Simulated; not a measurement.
**Formation energy and levels of the substitutional impurity Nb_Mg in MgO (Fm-3m)**

Charge states of Nb_Mg in MgO (Fm-3m), set against the band edges. Model: a cell of 54 host atoms with 1 Mg taken out and 1 Nb put in.

Method: place-levels on r2SCAN runs: charge-transition levels and formation energies with image-charge correction and potential alignment at the atomic sites; PAW set soft_1.

Experimental background.

For MgO, rocksalt (bulk crystal), “Electronic structure of alkaline earth and post-transition metal oxides” (2009, arxiv:0908.1581) quotes earlier work: band gap (literature experimental gap) 7.83 eV [Literature value based on experiment; other listed experimental values range from 7.7 to …].

## 1. The starting structure

The cell holds 54 atoms: 26 Mg, 27 O and 1 Nb. Cell: a = 8.925 Å, b = 8.925 Å, c = 8.925 Å, α = 60.0°, β = 60.0°, γ = 60.0°. It derives from MgO (space group Fm-3m). Nearest the centre at fractional (0.667, 0.667, 0.333): Nb51 at 0.00 Å, O28 at 2.10 Å, O32 at 2.10 Å, O44 at 2.10 Å, O50 at 2.10 Å, O46 at 2.10 Å, O34 at 2.10 Å, Mg35 at 2.98 Å.

Screening for the image-charge correction: ε∞ = 3.24, ε0 = 10.37, from a response run on this crystal (DFPT, PBEsol) at that run's own cell.

The cell's shortest repeat is 8.9 Å.

## 2. What was run first

Levels follow from differences of total energies between charge states, each relaxed by itself.

Each atom starts 0.05 Å or so off its site in a random direction: a symmetric start keeps its symmetry, and would miss off-centre moves and Jahn–Teller distortions. Forces are taken at one point at (¼, ¼, ¼). The cell holds 1 electron more than the neutral one, with a uniform background that keeps it neutral on the whole.

The sampling was tested on the host first: at the k-points planned (1x1x1 shifted 0.25 0.25 0.25) its energy lies 0.020 eV an atom from the dense-mesh value, under the bound of 0.02 eV set for this test; that bounds the host's error, not the defect's.

One state's input; the others differ in charge, spin, start and seed, and in occupations where the table says so.

qm1.relax/input.yaml

```yaml
crystal:
  lattice:
    - [0.0, 6.31124291, 6.31124291]
    - [6.31124291, 0.0, 6.31124291]
    - [6.31124291, 6.31124291, 0.0]
  atoms:
    - { symbol: Mg, position: [0.0, 0.0, 0.0] }
    - { symbol: O, position: [0.16666667, 0.16666667, 0.16666667] }
[... 6 atom lines left out ...]
    - { symbol: Mg, position: [0.0, 0.33333333, 0.33333333] }
[... 3 atom lines left out ...]
    - { symbol: Mg, position: [0.0, 0.66666667, 0.0] }
[... 1 atom line left out ...]
    - { symbol: Mg, position: [0.0, 0.66666667, 0.33333333] }
[... 5 atom lines left out ...]
    - { symbol: Mg, position: [0.33333333, 0.0, 0.33333333] }
[... 6 atom lines left out ...]
    - { symbol: O, position: [0.5, 0.5, 0.5] }
[... 1 atom line left out ...]
    - { symbol: O, position: [0.5, 0.5, 0.83333333] }
[... 1 atom line left out ...]
    - { symbol: O, position: [0.5, 0.83333333, 0.16666667] }
    - { symbol: Mg, position: [0.33333333, 0.66666667, 0.33333333] }
    - { symbol: O, position: [0.5, 0.83333333, 0.5] }
    - { symbol: Mg, position: [0.33333333, 0.66666667, 0.66666667] }
[... 1 atom line left out ...]
    - { symbol: Mg, position: [0.66666667, 0.0, 0.0] }
[... 1 atom line left out ...]
    - { symbol: Mg, position: [0.66666667, 0.0, 0.33333333] }
[... 4 atom lines left out ...]
    - { symbol: O, position: [0.83333333, 0.5, 0.16666667] }
    - { symbol: Mg, position: [0.66666667, 0.33333333, 0.33333333] }
    - { symbol: O, position: [0.83333333, 0.5, 0.5] }
    - { symbol: Mg, position: [0.66666667, 0.33333333, 0.66666667] }
[... 1 atom line left out ...]
    - { symbol: Mg, position: [0.66666667, 0.66666667, 0.0] }
    - { symbol: O, position: [0.83333333, 0.83333333, 0.16666667] }
    - { symbol: Nb, position: [0.66666667, 0.66666667, 0.33333333] }
[... 1 atom line left out ...]
    - { symbol: Mg, position: [0.66666667, 0.66666667, 0.66666667] }
    - { symbol: O, position: [0.83333333, 0.83333333, 0.83333333] }
  host:
    repeats: [3, 3, 3]
    atoms:
      - { symbol: Mg, position: [0.0, 0.0, 0.0] }
      - { symbol: O, position: [0.5, 0.5, 0.5] }
total_charge: -1
basis:
  ecutwfc: 500
  xc_grid: 2
hamiltonian:
  xc: r2scan
  pseudopotentials: { kind: paw, paw: { folder: soft_1 } }
kpoints:
  mp_grid: { grid: [1, 1, 1], shift: [0.25, 0.25, 0.25] }
scf:
  occupations: { method: fixed }
  max_iter: 80
output:
  forces: true
  charged_corrections:
    epsilon: 3.24
    static_epsilon: 10.37
    defect_position: [0.666667, 0.666667, 0.333333]
relax:
  f_tol: 0.02
  max_steps: 80
  random_displacement: { amplitude: 0.05, seed: 6482 }
checkpoint:
  write: "../qm1.relax.run"
  compress: false
  write_wavefunctions: true
  write_every: 100000
```

Launch:

```
dft run input.yaml --threads 4 --pin off --max-ram 15073MiB --backend cpu --events-out ev --progress --plain --runs-dir out
```

Defect states can disperse in a cell of this size, so the energy is taken again at a 2×2×2 shifted mesh, on the relaxed structure.

The run of this state that the levels use, under r2SCAN:

qm1.point/input.yaml

```yaml
crystal:
  checkpoint: "../qm1.relax.run"
  host: checkpoint
total_charge: -1
basis:
  ecutwfc: 500
  xc_grid: 2
hamiltonian:
  xc: r2scan
  pseudopotentials: { kind: paw, paw: { folder: soft_1 } }
kpoints:
  mp_grid: { grid: [2, 2, 2], shift: [0.5, 0.5, 0.5] }
scf:
  occupations: { method: fermi_dirac, width: 0.01 }
  max_iter: 80
output:
  forces: true
  eigenvalues: true
  charged_corrections:
    epsilon: 3.24
    static_epsilon: 10.37
    defect_position: [0.666667, 0.666667, 0.333333]
  eigenstates: { localisation: true }
  populations: true
  band_densities: [{ bands: [v1, v1] }, { bands: [c1, c1] }]
  write_density: true
  write_potential: true
  volumetric_format: npy
checkpoint:
  read: "../qm1.relax.run"
  write: "../qm1.point.run"
  compress: false
  write_wavefunctions: false
  write_every: 100000
```

Relaxations under r2SCAN at one point at (¼, ¼, ¼); times on 4 threads of Arm Neoverse V1, shared host:

```csv
charge,moment (μB),occupations,outcome,steps,largest displacement against the far atoms (Å),time
−1,0,fixed,converged,7,0.24,2.9 min
−1,4,fixed,converged,5,0.11,2.3 min
−1,2,fixed,converged,6,0.11,2.9 min
0,1,fixed,converged,8,0.11,4.9 min
0,3,fixed,converged,5,0.10,2.4 min
+1,0,fixed,converged,9,0.09,3.5 min
+1,2,fixed,converged,7,0.08,3.9 min
+2,1,fixed,converged,8,0.10,4.2 min
```

Single points under r2SCAN at a 2×2×2 shifted mesh; times on 4 threads of Arm Neoverse V1, shared host:

```csv
charge,moment (μB),occupations,outcome,time
−1,0,fermi-dirac,converged,77 s
−1,4,fermi-dirac,converged,2.7 min
−1,2,fermi-dirac,converged,3.5 min
0,1,fermi-dirac,converged,2.5 min
0,3,fermi-dirac,converged,2.4 min
+1,0,fermi-dirac,converged,60 s
+1,2,fermi-dirac,converged,3.1 min
+2,1,fermi-dirac,converged,3.3 min
```

Distances (Å) from Nb51 to the nearest atoms after relaxation with r2SCAN:

```csv
charge,moment (μB),1.,2.,3.,4.,5.,6.
−1,0,O 2.22,O 2.22,O 2.22,O 2.22,O 2.34,O 2.34
−1,4,O 2.21,O 2.21,O 2.21,O 2.21,O 2.21,O 2.21
−1,2,O 2.21,O 2.21,O 2.21,O 2.21,O 2.21,O 2.21
0,1,O 2.21,O 2.21,O 2.21,O 2.21,O 2.21,O 2.21
0,3,O 2.21,O 2.21,O 2.21,O 2.21,O 2.21,O 2.21
+1,0,O 2.02,O 2.02,O 2.19,O 2.19,O 2.19,O 2.19
+1,2,O 2.11,O 2.11,O 2.11,O 2.11,O 2.18,O 2.18
+2,1,O 2.00,O 2.00,O 2.10,O 2.10,O 2.10,O 2.10
```

## 3. Levels against the band edges, r2SCAN

A charged cell interacts with its images and the background, and its potential has another zero than the host's. place-levels removes the first by a point-charge model, screened by the static dielectric constant since the ions have relaxed around the charge, and the second by comparing potentials at atoms far from the defect.

The host is a run of the defect-free crystal in the same cutoffs, grids and k-points, so that basis and sampling errors cancel in part in the differences. The host is run in a cell of 2 atoms on a matching mesh. Its band edges are searched through the zone by a band path, so the gap is smaller than, or equal to, that on the mesh. Chemical potentials are energies per atom of Mg (hcp) and Nb (bcc), run with the same functional and cutoff.

levels.point.yaml

```yaml
host:
  run: host.point.run
states: [qm1.point.run, qm1_M4.point.run, qm1_M2.point.run, q0_M1.point.run, q0_M3.point.run, qp1.point.run, qp1_M2.point.run, qp2_M1.point.run]
geometry_from:
  qm1.point.run: qm1.relax.run
  qm1_M4.point.run: qm1_M4.relax.run
  qm1_M2.point.run: qm1_M2.relax.run
  q0_M1.point.run: q0_M1.relax.run
  q0_M3.point.run: q0_M3.relax.run
  qp1.point.run: qp1.relax.run
  qp1_M2.point.run: qp1_M2.relax.run
  qp2_M1.point.run: qp2_M1.relax.run
chemical_potentials:
  Mg:
    energy: -1926.407918
    dataset: "<sha256 of the dataset>"
  Nb:
    energy: -4563.656891
    dataset: "<sha256 of the dataset>"
epsilon: 3.24
static_epsilon: 10.37
vertical:
  - { from: qm1.point.run, to: qm1.point_neutral.run }
  - { from: qm1_M4.point.run, to: qm1_M4.point_neutral.run }
  - { from: qm1_M2.point.run, to: qm1_M2.point_neutral.run }
  - { from: qp1.point.run, to: qp1.point_neutral.run }
  - { from: qp1_M2.point.run, to: qp1_M2.point_neutral.run }
  - { from: qp2_M1.point.run, to: qp2_M1.point_neutral.run }
```

Launch:

```
dft place-levels levels.point.yaml -- --threads 4 --pin off --max-ram 15073MiB
```

Numbers of over 12 decimals in the logs are rounded to 6 here.

Output:

```text
[... repeated set-up lines and file paths are left out, and long positions are rounded to six places ...]
(+2/+1) 2.845 eV above the valence edge, 2.833 eV under the conduction edge
(+1/0) 3.881 eV above the valence edge, 1.797 eV under the conduction edge
(0/-1) 5.716 eV above the valence edge (+6.859 eV without the band-filling correction), in the conduction band
formation energy of charge +2: -2.256 eV with the Fermi level at the valence edge
formation energy of charge +1: +0.589 eV with the Fermi level at the valence edge
formation energy of charge 0: +4.470 eV with the Fermi level at the valence edge
formation energy of charge -1: +10.185 eV with the Fermi level at the valence edge
vertical -1 to 0: no energy, since no alignment is typed
  the change from vertical[0].from (qm1.point.run) to vertical[0].to (qm1.point_neutral.run): by its potential at epsilon 3.24 it stands at 0.667 0.667 0.333, with an rms radius of about 1.4 Å (0.8 0.8 0.8 Å across the planes of the cell's vectors); [...]
vertical -1 to 0: no energy, since no alignment is typed
  the change from vertical[1].from (qm1_M4.point.run) to vertical[1].to (qm1_M4.point_neutral.run): by its potential at epsilon 3.24 it stands at 0.667 0.666 0.334, with an rms radius of about 4.3 Å (2.5 2.5 2.5 Å across the planes of the cell's vectors); [...]
vertical -1 to 0: no energy, since no alignment is typed
  the change from vertical[2].from (qm1_M2.point.run) to vertical[2].to (qm1_M2.point_neutral.run): by its potential at epsilon 3.24 it stands at 0.666 0.668 0.333, with an rms radius of about 2.1 Å (1.2 1.2 1.2 Å across the planes of the cell's vectors); [...]
vertical +1 to 0: no energy, since no alignment is typed
  the change from vertical[3].from (qp1.point.run) to vertical[3].to (qp1.point_neutral.run): by its potential at epsilon 3.24 it stands at 0.666 0.667 0.334, with an rms radius of about 1.5 Å (0.9 0.9 0.9 Å across the planes of the cell's vectors); [...]
vertical +1 to 0: no energy, since no alignment is typed
  the change from vertical[4].from (qp1_M2.point.run) to vertical[4].to (qp1_M2.point_neutral.run): by its potential at epsilon 3.24 it stands at 0.667 0.666 0.333, with an rms radius of about 1.5 Å (0.8 0.9 0.8 Å across the planes of the cell's vectors); [...]
vertical +2 to 0: no energy, since no alignment is typed
  the change from vertical[5].from (qp2_M1.point.run) to vertical[5].to (qp2_M1.point_neutral.run): by its potential at epsilon 3.24 it stands at 0.667 0.667 0.333, with an rms radius of about 2.0 Å (1.2 1.2 1.2 Å across the planes of the cell's vectors); [...]
  edges by r2scan, gap 5.678 eV; the host is sampled to repeats of 17.85 Å
  the defect's cells are sampled to repeats of 17.85 Å, like sampling
  charge +2: -70109.5829 eV with its correction of +1.855 eV, at epsilon 10.37, aligned at sites: +0.4233 eV, mean over 21 atomic sites at or beyond 4.46 Å from the defect at [0.6667, 0.6667, 0.3333], with -0.000000 for the charge's moments and without [...]
  charge +1: -70099.0537 eV with its correction of +0.668 eV, at epsilon 10.37, aligned at sites: +0.4162 eV, mean over 21 atomic sites at or beyond 4.46 Å from the defect at [0.6667, 0.6667, 0.3333], with +0.000000 for the charge's moments and without [...]
  charge 0: +0.000 eV for its dipole among its images, +0.000 omitted
  charge -1: -70072.9453 eV with its correction of -0.234 eV, at epsilon 10.37, aligned at sites: +0.4861 eV, mean over 21 atomic sites at or beyond 4.46 Å from the defect at [0.6667, 0.6667, 0.3333], with -0.000000 for the charge's moments and without [...]
  charge +1: states[5] (qp1.point.run) stands 1.035 eV higher, with a moment of 0.00 μB against 2.00
  charge 0: states[3] (q0_M1.point.run) stands 0.649 eV higher, with a moment of 1.00 μB against 3.00
  charge -1: states[2] (qm1_M2.point.run) stands 0.048 eV higher, with a moment of 2.00 μB against 4.00
  states[2] (qm1_M2.point.run): levels filled in part (TS 0.005 eV): its energy is of no whole electron's
  charge -1: states[0] (qm1.point.run) stands 0.639 eV higher, with a moment of 0.00 μB against 4.00
  of states[7] (qp2_M1.point.run): it parts from the run that its charge is read beside by 2 carriers, of which the mean alone is read, by its potential at epsilon 3.24, taken for that of held ions (one typed too small widens it): that is narrow, but one of [...]
  of states[6] (qp1_M2.point.run): its alignment with the host at atomic sites is doubtful: the cell is too small to show whether the defect's potential has decayed: take a larger one; stability_check_not_made
  of states[4] (q0_M3.point.run): its alignment with the host at atomic sites is doubtful: the cell is too small to show whether the defect's potential has decayed: take a larger one; stability_check_not_made
  of states[1] (qm1_M4.point.run): it parts from the run at its places by a charge that spreads by about 2.5 Å along one vector (1.3 Å or more is wide), by its potential at epsilon 3.24, taken for that of held ions (one typed too small widens it), where the [...]
  of states[5] (qp1.point.run): its alignment with the host at atomic sites is doubtful: the cell is too small to show whether the defect's potential has decayed: take a larger one
  of states[3] (q0_M1.point.run): its alignment with the host at atomic sites is doubtful: the cell is too small to show whether the defect's potential has decayed: take a larger one; stability_check_not_made
  of states[2] (qm1_M2.point.run): its alignment with the host at atomic sites is doubtful: the cell is too small to show whether the defect's potential has decayed: take a larger one; [...]
  of states[0] (qm1.point.run): its alignment with the host at atomic sites is doubtful: the cell is too small to show whether the defect's potential has decayed: take a larger one
  of vertical[0].to (qm1.point_neutral.run): stability_check_not_made
  of vertical[1].from (qm1_M4.point.run): its moments are held at its close (magnetization.spin_locking), by a field of 0.354 eV a Bohr magneton, and its energy and levels are of the state that this holds: a run that lets them go can end lower; [...]
  vertical[2].from (qm1_M2.point.run): levels filled in part (TS 0.005 eV): its energy is of no whole electron's
  of vertical[2].from (qm1_M2.point.run): its moments are held at its close (magnetization.spin_locking), by a field of 0.386 eV a Bohr magneton, and its energy and levels are of the state that this holds: a run that lets them go can end lower; [...]
  of vertical[3].to (qp1.point_neutral.run): stability_check_not_made
  of vertical[4].from (qp1_M2.point.run): stability_check_not_made
  of vertical[4].to (qp1_M2.point_neutral.run): stability_check_not_made
  of vertical[5].from (qp2_M1.point.run): stability_check_not_made; [...]
  vertical[5].to (qp2_M1.point_neutral.run): levels filled in part (TS 0.007 eV): its energy is of no whole electron's
  of vertical[5].to (qp2_M1.point_neutral.run): its moments are held at its close (magnetization.spin_locking), by a field of 0.165 eV a Bohr magneton, and its energy and levels are of the state that this holds: a run that lets them go can end lower; [...]
```

It took 0.99 s on 4 threads of Arm Neoverse V1, shared host.

[end of part 1 of 2]

[Logs are printed without paths, hosts, clocks, repeated set-up lines and the standing remarks that a program may print on its own settings, such as how far it seeks lower states.]

[Hosts, paths, dates, database ids (printed as entryN), source tags and the programs' standing remarks are cut or masked in the printed files.]

[Where a table of states has a column of steps, it counts the stored structures, which are thinned; the runs took as many ionic steps or more.]

[A defect's name tells the site on which it was built; relaxed atoms can leave that site.]

[For some hosts the program warned that the k-mesh of the response run may be too coarse for force constants and the static dielectric constant; such warnings are not shown here.]
